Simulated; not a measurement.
# Charge state +1 of Al_N in AlN (F-43m), part 2 of 2

One charge state (+1) of a antisite in AlN (F-43m), run in a cell of 54 host atoms with 1 N taken out and 1 Al put in.

Plane-wave PAW DFT, r2SCAN; relaxation and single points of a defect supercell at fixed charge in a uniform background.

So far: Starting point; Geometry, r2SCAN.

**3. Levels and charges at this geometry**

Level of this step: plane-wave PAW DFT, r2SCAN; single point of a charged defect supercell on the structure relaxed with r2SCAN.

Defect states can disperse in a cell of this size, so the energy is taken again at a 2×2×2 shifted mesh, on the relaxed structure. This run also reports how far each state near the gap is spread, and the spin density at the nuclei.

The sampling is now a 2×2×2 shifted mesh.

The input, qp1_M1.point/input.yaml:

```yaml
crystal:
  checkpoint: "../qp1_M1.relax.run"
  host: checkpoint
total_charge: 1
basis:
  ecutwfc: 500
  xc_grid: 2
hamiltonian:
  xc: r2scan
kpoints:
  mp_grid: { grid: [2, 2, 2], shift: [0.5, 0.5, 0.5] }
magnetization:
  spin_polarized: true
  initial_magnetization: 1
  spin_locking: { lock_magnetization: hard }
scf:
  occupations: { method: fermi_dirac, width: 0.01 }
  max_iter: 80
output:
  forces: true
  eigenvalues: true
  charged_corrections:
    epsilon: 4.64
    static_epsilon: 8.52
    defect_position: [0.416667, 0.416667, 0.416667]
  eigenstates: { localisation: true }
  populations: true
  efg: {}
checkpoint:
  read: "../qp1_M1.relax.run"
  write: "../qp1_M1.point.run"
  compress: false
  write_wavefunctions: false
  write_every: 100000
```

On the command line:

```sh
$ dft run input.yaml --threads 4 --pin off --max-ram 7536MiB --backend cpu --events-out ev --progress --plain --runs-dir out
```

Numbers of over 12 decimals in the logs are rounded to 6 here.

What it wrote:

```text
[...]
crystal.checkpoint: the structure is that of <dir>, a `relax` run, at its step 9: its result, under r2scan at a charge of 1 e; 54 atoms read, 0 with a starting moment; crystal.structure_sha256 for this input is
[...]
Crystal: 54 atoms, lattice volume = 563.217 Å³
Basis set: ecut = 500 eV, 14331 PW (Γ), exchange–correlation on 144×144×144 points (8 copies of the dense FFT grid, shifted against one another)
Bands: 161, of which v1, the nominal top of the filled ones, is band 107 counted from 1 (106 counted from 0)
Symmetry: 1 space group operations
[...]
k-points: 4 of 8 (time reversal used)
[...]
Stability of the state it starts from, as read at its close in the collinear treatment: not read, because the mixer in use, unlike msr1, does not test its closes by its own steps (another_mixer); its run was given moments
Starting moments: Σ|m| = 1 μB on 54 of 54 sites; this step starts from the density that it was given
[...]
SCF iter  15: F=-25220.280305 eV  HF=-25220.280305 eV  |F-HF|=3.08e-9  |Δ(HF+E_count)|=   5.48e-8  Δρ=6.20e-7 (↑5.30e-7 ↓6.20e-7)  dr2=4.37e-9  dr2_τ=3.31e-11  dr2_m=5.05e-10  M=1.000 μB ∫|m|=2.368 μB  ethr=9.32e-12  ⟨swp⟩=5.0  Hψ=4705  notcnv=0
SCF 1 converged in 15 iterations: F = -25220.280305 eV  dr2 = 4.37e-9
[...]
this state was not tested for a lower state beside it, because the mixer in use, unlike msr1, does not test its closes by its own steps (another_mixer; see scf.mixing.algorithm and scf.lower_state_search)
SCF converged after 15 iterations
Magnetization: 1.0000 μB (107.0000 up, 106.0000 down)
Absolute magnetization: 2.3984 μB (∫|ρ↑−ρ↓|, with the PAW one-centre terms)
[...]
Per-site moments (μB) at R_I (Å): [(1.816707984058022e-5, 0.779155), (-0.000254566, 0.778332), (-0.000594606, 0.764371), [... 51 left out ...]
Free energy (F): -25220.280305 eV
[...]
Internal energy: -25220.280305 eV  (E = F + TS)
E sigma→0 (E₀):  -25220.280305 eV
Fermi energy:    9.714448 (↑ 9.684202, ↓ 9.772825) eV
[...]
--- Forces (eV/Å), atoms counted from 1 ---
  atom   1  Al     0.05769271     0.05114321     0.05209995
  atom   2  N     -0.03788326    -0.01758428    -0.01474091
  [... 9 atoms left out ...]
  atom  12  N     -0.04104032    -0.01721499    -0.08228043
  [... 3 atoms left out ...]
  atom  16  N     -0.04108904    -0.08207757    -0.01618293
  [... 10 atoms left out ...]
  atom  27  Al    -0.13184089    -0.10194600    -0.10107382
  atom  28  Al     0.02765361     0.12903216     0.12442370
  atom  29  Al     0.08650669    -0.07992923    -0.07848895
  atom  30  N     -0.09864423    -0.06107328     0.02720760
  [... 2 atoms left out ...]
  atom  33  Al     0.08388434    -0.07384122    -0.07414912
  [... 6 atoms left out ...]
  atom  40  N     -0.03407430     0.01098795    -0.04302094
  [... 3 atoms left out ...]
  atom  44  N     -0.03478739    -0.04443362     0.01037860
  atom  45  Al    -0.16686600    -0.04272544    -0.03936287
  [... 9 atoms left out ...]
  max |Σ_I F_I| component: 6.93e-2 eV/Å
--- PAW observables at the nuclei: V_zz in 10²¹ V/m², potentials from the cell's mean, atoms counted from 1 ---
  [... 22 lines on atoms farther from the defect left out ...]
  atom  12  N  V_zz =    +1.054518   η = 0.3640   by run symmetry: allowed
            electrostatic potential = -516.706079 V   contact ρ = 1409.374460 e/Å³   contact ρ_s (e/Å³): all electrons +0.025443, valence +0.037907
  [... 6 lines on atoms farther from the defect left out ...]
  atom  16  N  V_zz =    +1.061778   η = 0.3741   by run symmetry: allowed
[...]
atom  27  Al V_zz =    +2.217881   η = 0.0482   by run symmetry: allowed
[...]
atom  28  Al V_zz =    +1.495745   η = 0.9831   by run symmetry: allowed
[...]
atom  29  Al V_zz =    +3.068185   η = 0.1331   by run symmetry: allowed
[...]
atom  30  N  V_zz =    +1.213629   η = 0.7446   by run symmetry: allowed
[...]
atom  33  Al V_zz =    +3.082372   η = 0.1208   by run symmetry: allowed
[...]
atom  40  N  V_zz =    +1.059550   η = 0.2852   by run symmetry: allowed
[...]
atom  44  N  V_zz =    +1.055101   η = 0.2746   by run symmetry: allowed
[...]
atom  45  Al V_zz =    +3.374908   η = 0.1670   by run symmetry: allowed
[...]
--- Charged-cell corrections in eV (Makov–Payne, q = +1.000 e, ε = 4.640 of the electrons, 8.520 with the ions) ---
[...]
E_corr1          = +0.542689  (monopole, q²α_M/2εL)
  F Makov-Payne    = n/a  (the rows are of the electrons' constant alone; dft place-levels tells what screens the charge)
[...]
--- Band table (eV; the first three rows and the last of 8) ---
[...]
[... further k-points left out ...]
--- Löwdin populations: 54 sites ---
  site symbol       q [e]    m [muB]
     0     Al      1.8563    -0.0001
     1      N      6.0408    -0.0002
  [... 9 atoms left out ...]
    11      N      6.0390     0.0114
  [... 3 atoms left out ...]
    15      N      6.0392     0.0131
  [... 10 atoms left out ...]
    26     Al      2.0781     0.0847
    27     Al      3.0260     0.4705
    28     Al      2.0548     0.1698
    29      N      6.0470     0.0703
  [... 2 atoms left out ...]
    32     Al      2.0545     0.1715
  [... 6 atoms left out ...]
    39      N      6.0388    -0.0268
  [... 3 atoms left out ...]
    43      N      6.0387    -0.0283
    44     Al      2.0453    -0.2014
  [... 9 atoms left out ...]
  spilling = 0.008662 (of n_electrons = 213.000000)
```

Wall time 2.4 min (4 threads of Arm Neoverse V1, shared host); peak memory 2.9 GiB; 9.4 min of CPU time.

Under r2SCAN at a 2×2×2 shifted mesh the largest force component on this structure is 0.17 eV/Å, so it isn't at rest in these settings.

States next to the filling edge at the first k-point, on the run's own zero (eigenstates.tsv). The participation number counts the atoms that a state is spread over, of 54; bands count from 0.

| spin | band | energy (eV) | occupation | participation | largest share on | share |
| --- | --- | --- | --- | --- | --- | --- |
| down | 100 | 6.450 | 1.00 | 29.4 | N18 | 0.07 |
| down | 101 | 6.473 | 1.00 | 31.4 | N54 | 0.06 |
| down | 102 | 6.476 | 1.00 | 23.2 | Al28 | 0.13 |
| down | 103 | 6.701 | 1.00 | 21.0 | N36 | 0.11 |
| down | 104 | 6.702 | 1.00 | 21.4 | N48 | 0.10 |
| down | 105 | 9.386 | 1.00 | 6.5 | Al28 | 0.33 |
| down | 106 | 10.505 | 0.00 | 7.4 | Al28 | 0.32 |
| down | 107 | 10.705 | 0.00 | 6.8 | Al28 | 0.33 |
| down | 108 | 11.389 | 0.00 | 37.9 | Al27 | 0.05 |
| down | 109 | 11.661 | 0.00 | 34.4 | Al45 | 0.08 |
| down | 110 | 11.666 | 0.00 | 35.9 | Al29 | 0.07 |
| up | 101 | 6.444 | 1.00 | 29.1 | N50 | 0.07 |
| up | 102 | 6.452 | 1.00 | 30.8 | N18 | 0.07 |
| up | 103 | 6.694 | 1.00 | 20.7 | N52 | 0.11 |
| up | 104 | 6.694 | 1.00 | 20.9 | N36 | 0.10 |
| up | 105 | 9.118 | 1.00 | 6.5 | Al28 | 0.33 |
| up | 106 | 9.325 | 1.00 | 6.5 | Al28 | 0.32 |
| up | 107 | 10.534 | 0.00 | 6.6 | Al28 | 0.33 |
| up | 108 | 11.373 | 0.00 | 37.9 | Al27 | 0.06 |
| up | 109 | 11.634 | 0.00 | 35.3 | Al33 | 0.08 |
| up | 110 | 11.638 | 0.00 | 36.0 | Al45 | 0.06 |
| up | 111 | 12.052 | 0.00 | 29.7 | Al27 | 0.10 |

Under r2SCAN at the first k-point of a 2×2×2 shifted mesh, the highest filled state is spin down, spread over 7 of 54 atoms, and the lowest empty one, 1.12 eV above it, is spin down, spread over 7 of 54 atoms.

Valence electrons by atom (Löwdin), nearest atoms first, with the excess over far atoms of the same element, which can also hold differences between inequivalent host sites (the log counts sites from 0):

| atom | distance from the centre (Å) | electrons | excess |
| --- | --- | --- | --- |
| Al28 | 0.01 | 3.026 | 1.160 |
| Al27 | 2.27 | 2.078 | 0.212 |
| Al29 | 2.28 | 2.055 | 0.189 |
| Al33 | 2.28 | 2.055 | 0.189 |
| Al45 | 2.29 | 2.045 | 0.180 |
| N40 | 3.13 | 6.039 | -0.012 |
| N12 | 3.14 | 6.039 | -0.012 |
| N44 | 3.14 | 6.039 | -0.012 |

The largest moments in the atoms' spheres: Al28 0.14, N30 0.06, N34 0.06, N32 0.06, N24 0.06, N46 -0.05 μB.

From the caveats of place-levels on the r2SCAN run of this state at a 2×2×2 shifted mesh, each cut to its opening words:

- charge +1 (1 μB): flagged: stability check not made

**4. Summary of results**

```
charge                                                                 : +1
total moment                                                           : 1.00 μB, locked in the input
energy gained in the first finished relaxation of this state as set up : 9.79 eV, from the randomly displaced start
largest displacement from the ideal sites                              : 0.40 Å
neighbours of Al28                                                     : Al 2.26, Al 2.28, Al 2.28, Al 2.29, N 3.13, N 3.14, N 3.14, N 3.14, N 3.16, N 3.16, N 3.16, N 3.16, N 3.16, N 3.16 Å
move of Al28 off its site                                              : 0.00 Å
highest filled state at the first k-point                              : spin down, spread over 7 of 54 atoms
lowest empty state at the first k-point                                : 1.12 eV above it, spin down, spread over 7 of 54 atoms
```

What this shows: At charge +1 the cell relaxes by 9.79 eV from its start (a figure that depends in part on that start) in its first finished relaxation; after the last one (r2SCAN) atoms stand up to 0.40 Å from the ideal sites; at the first k-point the highest filled state is spread over 7 of 54 atoms and the lowest empty one lies 1.12 eV above it. place-levels (r2SCAN) holds charge +1 at 1 μB, and puts (+2/+1) at 3.43 eV (no change of the lowest state) and (+1/0) at 2.88 eV (no change of the lowest state) above the valence top, with a gap of 3.93 eV. The energy fell by 9.785 eV from the randomly displaced start; against the sites as typed, Al45 ends farthest off, by 0.40 Å, once the mean shift is taken out. Against a neutral run at the same places, place-levels reads the difference in charge as narrow (0.90 Å where it is widest against the cell, wide from 1.31 Å); the carrier so read can be that of either run. Keep in mind: r2SCAN makes the gap too small and tends to spread out bound carriers; force components of up to 0.17 eV/Å remain in a run at the final settings.

[Logs are printed without paths, hosts, clocks, repeated set-up lines and the standing remarks that a program may print on its own settings, such as how far it seeks lower states.]

[Hosts, paths, dates, database ids (printed as entryN), source tags and the programs' standing remarks are cut or masked in the printed files.]

[A defect's name tells the site on which it was built; relaxed atoms can leave that site.]

[For some hosts the program warned that the k-mesh of the response run may be too coarse for force constants and the static dielectric constant; such warnings are not shown here.]
